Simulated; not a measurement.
# The complex V_Al-V_O in TiAl2O5 (Cmcm) at charge +1, part 2 of 2

Wanted: the geometry of V_Al-V_O at charge +1 in TiAl2O5 (Cmcm), and the states that it brings. We take a cell of 96 host atoms with 1 Al and 1 O taken out.

Plane-wave PAW DFT, PBEsol; relaxation and single points of a defect supercell at fixed charge in a uniform background.

So far: The structure; Relaxing the atoms, PBEsol.

## (3) Single point on the relaxed structure

Level of this step: plane-wave PAW DFT, PBEsol; single point of a charged defect supercell on the structure relaxed with PBEsol.

This run also reports how far each state near the gap is spread, and the spin density at the nuclei.

qp1_M2.point/input.yaml reads:

```yaml
crystal:
  checkpoint: "../qp1_M2.relax.run"
  host: checkpoint
total_charge: 1
basis:
  ecutwfc: 420
  xc_grid: 2
hamiltonian:
  xc: pbesol
kpoints:
  mp_grid: { grid: [1, 1, 1] }
magnetization:
  spin_polarized: true
  initial_magnetization: 2
  spin_locking: { lock_magnetization: hard }
scf:
  occupations: { method: fermi_dirac, width: 0.01 }
  max_iter: 60
output:
  forces: true
  eigenvalues: true
  charged_corrections:
    epsilon: [4.04, 4.01, 4.42]
    static_epsilon: [10.47, 9.5, 23.16]
    defect_position: [0.483968, 0.451903, 0.586257]
  eigenstates: { localisation: true }
  populations: true
  efg: {}
checkpoint:
  read: "../qp1_M2.relax.run"
  write: "../qp1_M2.point.run"
  compress: false
  write_wavefunctions: false
  write_every: 100000
```

Started as:

```
$ dft run input.yaml --threads 4 --pin off --max-ram 6594MiB --backend cpu --events-out ev --progress --plain --runs-dir out
```

Numbers of over 12 decimals in the logs are rounded to 6 here.

The log of the run:

```text
[...]
crystal.checkpoint: the structure is that of <dir>, a `relax` run, at its step 12: its result, under pbesol at a charge of 1 e; 94 atoms read, 0 with a starting moment; crystal.structure_sha256 for this input is
[...]
Crystal: 94 atoms, lattice volume = 975.729 Å³
Basis set: ecut = 420 eV, 19047 PW (Γ), exchange–correlation on 150×144×144 points (8 copies of the dense FFT grid, shifted against one another)
Bands: 378, of which v1, the nominal top of the filled ones, is band 283 counted from 1 (282 counted from 0)
Symmetry: 1 space group operations
[...]
k-points: 1
[...]
Stability of the state it starts from, as read at its close in the collinear treatment: not read negative (Ritz values of 1 − χ₀K, real part plus size of imaginary part, from 1.1 to 1.2, by its mixing steps under no symmetry); [...]
Starting moments: Σ|m| = 2 μB on 94 of 94 sites; this step starts from the density that it was given
[...]
iter 1 solved again at ethr=2.85e-7 eV; its pass at ethr=3.10e-3 eV (dr2=1.61e-3 eV) is discarded
[...]
SCF iter  13: F=-74981.442630 eV  HF=-74981.442630 eV  |F-HF|=7.57e-10  |Δ(HF+E_count)|=   1.40e-9  Δρ=3.17e-7 (↑1.14e-7 ↓3.17e-7)  dr2=1.94e-9  dr2_m=2.20e-10  M=2.000 μB ∫|m|=2.279 μB  ethr=6.28e-12  ⟨swp⟩=2.0  Hψ=1245  notcnv=0
SCF 1 converged in 13 iterations: F = -74981.442630 eV  dr2 = 1.94e-9
[...]
SCF converged after 13 iterations
[...]
Magnetization: 2.0000 μB (284.0000 up, 282.0000 down)
Absolute magnetization: 2.2817 μB (∫|ρ↑−ρ↓|, with the PAW one-centre terms)
[...]
Per-site moments (μB) at R_I (Å): [(-0.00274013, 0.757108), (-0.015773, 0.762888), (-2.241794536098327e-6, 0.759099), [... 91 left out ...]
Free energy (F): -74981.442630 eV
[...]
Internal energy: -74981.438833 eV  (E = F + TS)
E sigma→0 (E₀):  -74981.440732 eV
Entropy (-TS):   -0.003797 eV (-0.040 meV/atom)
Fermi energy:    6.605791 (↑ 7.855840, ↓ 6.605788) eV
[...]
--- Forces (eV/Å), atoms counted from 1 ---
  atom   1  Ti    -0.00468347    -0.00755009    -0.00146737
  atom   2  Ti     0.00690253     0.02523948     0.00097257
  [... 6 atoms left out ...]
  atom   9  O      0.00117937     0.01257730    -0.00546319
  [... 30 atoms left out ...]
  atom  40  O     -0.00762123    -0.00565187    -0.00140471
  atom  41  O      0.00496729     0.00015096    -0.00137304
  [... 3 atoms left out ...]
  atom  45  O     -0.00974590    -0.00225327    -0.00448563
  atom  46  O     -0.00238724     0.00345225    -0.00483306
  [... 2 atoms left out ...]
  atom  49  Ti    -0.00198813    -0.00101871    -0.00187586
  [... 3 atoms left out ...]
  atom  53  Al    -0.00323213    -0.00078991    -0.00110346
  [... 2 atoms left out ...]
  atom  56  O      0.00150934    -0.00264953     0.00098296
  atom  57  O      0.00206624    -0.00075028    -0.00387833
  [... 1 atom left out ...]
  atom  59  O     -0.00099654     0.00339842     0.00577505
  [... 35 atoms left out ...]
  max |Σ_I F_I| component: 2.65e-5 eV/Å
--- PAW observables at the nuclei: V_zz in 10²¹ V/m², potentials from the cell's mean, atoms counted from 1 ---
  [... 16 lines on atoms farther from the defect left out ...]
  atom   9  O  V_zz =    +6.913370   η = 0.2981   by run symmetry: allowed
            electrostatic potential = -622.858563 V   contact ρ = 2144.291135 e/Å³   contact ρ_s (e/Å³): all electrons +0.187725, valence +0.732085
  [... 60 lines on atoms farther from the defect left out ...]
  atom  40  O  V_zz =    +7.647597   η = 0.2068   by run symmetry: allowed
[...]
atom  41  O  V_zz =    +4.280541   η = 0.5624   by run symmetry: allowed
[...]
atom  45  O  V_zz =    +2.060546   η = 0.9034   by run symmetry: allowed
[...]
atom  46  O  V_zz =    -1.962496   η = 0.4370   by run symmetry: allowed
[...]
atom  49  Ti V_zz =    +8.953875   η = 0.3664   by run symmetry: allowed
[...]
atom  53  Al V_zz =    +3.597287   η = 0.1867   by run symmetry: allowed
[...]
atom  56  O  V_zz =    +1.165522   η = 0.4940   by run symmetry: allowed
[...]
atom  57  O  V_zz =    +2.195224   η = 0.4104   by run symmetry: allowed
[...]
atom  59  O  V_zz =    -2.220528   η = 0.1251   by run symmetry: allowed
[...]
F Makov-Payne    = n/a  (the rows are of the electrons' constant alone; dft place-levels tells what screens the charge)
[...]
--- Band table (eV) ---
[...]
--- Löwdin populations: 94 sites ---
  site symbol       q [e]    m [muB]
     0     Ti     10.5629    -0.0063
     1     Ti     10.5640    -0.0330
  [... 6 atoms left out ...]
     8      O      6.6203     0.3747
  [... 30 atoms left out ...]
    39      O      6.6255     0.3626
    40      O      6.6404     0.3366
  [... 3 atoms left out ...]
    44      O      6.5855     0.0519
    45      O      6.5768     0.0795
  [... 2 atoms left out ...]
    48     Ti     10.5838    -0.0003
  [... 3 atoms left out ...]
    52     Al      1.7451    -0.0017
  [... 2 atoms left out ...]
    55      O      6.7478     0.0002
    56      O      6.7969     0.0026
  [... 1 atom left out ...]
    58      O      6.5827     0.0016
  [... 35 atoms left out ...]
  spilling = 0.006121 (of n_electrons = 566.000000)
```

Run time: 41 s. Hardware: 4 threads of Arm Neoverse V2, shared host; peak memory 2.2 GiB; 2.7 min of CPU time.

States next to the filling edge at the first k-point, on the run's own zero (eigenstates.tsv). The participation number counts the atoms that a state is spread over, of 94; bands count from 0.

```tsv
spin	band	energy (eV)	occupation	participation	largest share on	share
down	276	6.194	1.00	36.3	O43	0.07
down	277	6.215	1.00	40.0	O12	0.06
down	278	6.252	1.00	37.4	O38	0.05
down	279	6.331	1.00	37.1	O12	0.06
down	280	6.556	0.99	22.2	O41	0.11
down	281	6.573	0.96	12.9	O41	0.16
down	282	6.637	0.04	13.8	O9	0.19
down	283	6.688	0.00	8.0	O40	0.26
down	284	9.212	0.00	2.2	Ti49	0.67
down	285	9.619	0.00	8.4	Ti79	0.23
down	286	9.831	0.00	5.4	Ti79	0.40
up	278	6.186	1.00	36.6	O38	0.07
up	279	6.215	1.00	40.0	O11	0.07
up	280	6.247	1.00	28.4	O38	0.10
up	281	6.297	1.00	30.0	O40	0.08
up	282	6.334	1.00	34.0	O12	0.07
up	283	6.500	1.00	42.8	O43	0.05
up	284	9.211	0.00	2.2	Ti49	0.67
up	285	9.617	0.00	8.4	Ti79	0.23
up	286	9.829	0.00	6.0	Ti79	0.37
up	287	9.845	0.00	8.9	Ti79	0.25
up	288	9.885	0.00	7.0	Ti48	0.33
```

Under PBEsol at the zone centre alone, the highest filled state is spin down, spread over 13 of 94 atoms, and the lowest empty one, 0.06 eV above it, is spin down, spread over 14 of 94 atoms.

Valence electrons by atom (Löwdin), nearest atoms first, with the excess over far atoms of the same element, which can also hold differences between inequivalent host sites (the log counts sites from 0):

```tsv
atom	distance from the centre (Å)	electrons	excess
O46	1.95	6.577	-0.138
O9	2.37	6.620	-0.094
O40	2.39	6.626	-0.089
Al53	2.41	1.745	-0.026
O45	2.55	6.586	-0.129
O59	2.82	6.583	-0.132
Ti49	2.99	10.584	0.018
O56	3.09	6.748	0.033
```

The largest moments in the atoms' spheres: O9 0.30, O40 0.29, O41 0.27, O16 0.10, O72 0.07, O46 0.06 μB.

Isotropic hyperfine couplings from the contact spin densities (Fermi contact term with core polarisation, no dipolar part), the largest:

```tsv
atom	isotope	distance from the centre (Å)	contact spin density (e/Å³)	A (MHz)
Al6	27Al	3.67	-0.157	-13.6
O40	17O	2.39	0.262	-11.8
Al37	27Al	3.69	-0.125	-10.8
Al5	27Al	3.75	-0.0984	-8.5
O9	17O	2.37	0.188	-8.4
Al67	27Al	3.74	-0.0877	-7.6
O41	17O	3.12	0.121	-5.4
O45	17O	2.55	0.0678	-3.0
Al3	27Al	5.07	-0.0243	-2.1
O46	17O	1.95	0.0457	-2.1
```

From the caveats of place-levels on the PBEsol run of this state at the zone centre alone, each cut to its opening words:

- charge +1 (2 μB): how wide its charge is, is not read beside other atoms or cores, and a band state would take no correction
- charge +1 (2 μB): its only k-point is the zone centre, where a defect's energies can be off by tenths of an eV or more
- charge +1 (2 μB): the far atoms show a dipole or second moment of the defect's charge, for which the correction takes or leaves out 0.289 eV: further moments aren't read, and [...]
- charge +1 (2 μB): flagged: stability check not made

## (4) Results

```
charge                                                                 : +1
total moment                                                           : 2.00 μB, locked in the input
energy gained in the first finished relaxation of this state as set up : 4.33 eV, from the randomly displaced start
largest displacement from the ideal sites                              : 0.30 Å
atoms nearest to the centre                                            : O 1.95, O 2.37, O 2.39, Al 2.41, O 2.55, O 2.82 Å
highest filled state at the first k-point                              : spin down, spread over 13 of 94 atoms
lowest empty state at the first k-point                                : 0.06 eV above it, spin down, spread over 14 of 94 atoms
largest moment in an atom's sphere                                     : 0.30 μB on O9; 1 other comes within a tenth of that
largest contact hyperfine coupling                                     : -13.6 MHz (27Al, Al6)
```

In words: At charge +1 the cell relaxes by 4.33 eV from its start (a figure that depends in part on that start) in its first finished relaxation; after the last one (PBEsol) atoms stand up to 0.30 Å from the ideal sites; at the first k-point the highest filled state is spread over 13 of 94 atoms and the lowest empty one lies 0.06 eV above it. place-levels (PBEsol) holds charge +1 at 2 μB (lowest) and 0 μB (0.09 eV over the lowest), and puts (+1/0) at 0.01 eV above the valence top, with a gap of 3.02 eV. The energy fell by 4.333 eV from the randomly displaced start; against the sites as typed, Ti49 ends farthest off, by 0.30 Å. Keep in mind: sampling at the zone centre alone can move energies of charged and open-shell states by tenths of an eV or more in cells of this size; PBEsol makes the gap too small and tends to spread out bound carriers.

[Logs are printed without paths, hosts, clocks, repeated set-up lines and the standing remarks that a program may print on its own settings, such as how far it seeks lower states.]

[Hosts, paths, dates, database ids (printed as entryN), source tags and the programs' standing remarks are cut or masked in the printed files.]

[A defect's name tells the site on which it was built; relaxed atoms can leave that site.]

[For some hosts the program warned that the k-mesh of the response run may be too coarse for force constants and the static dielectric constant; such warnings are not shown here.]
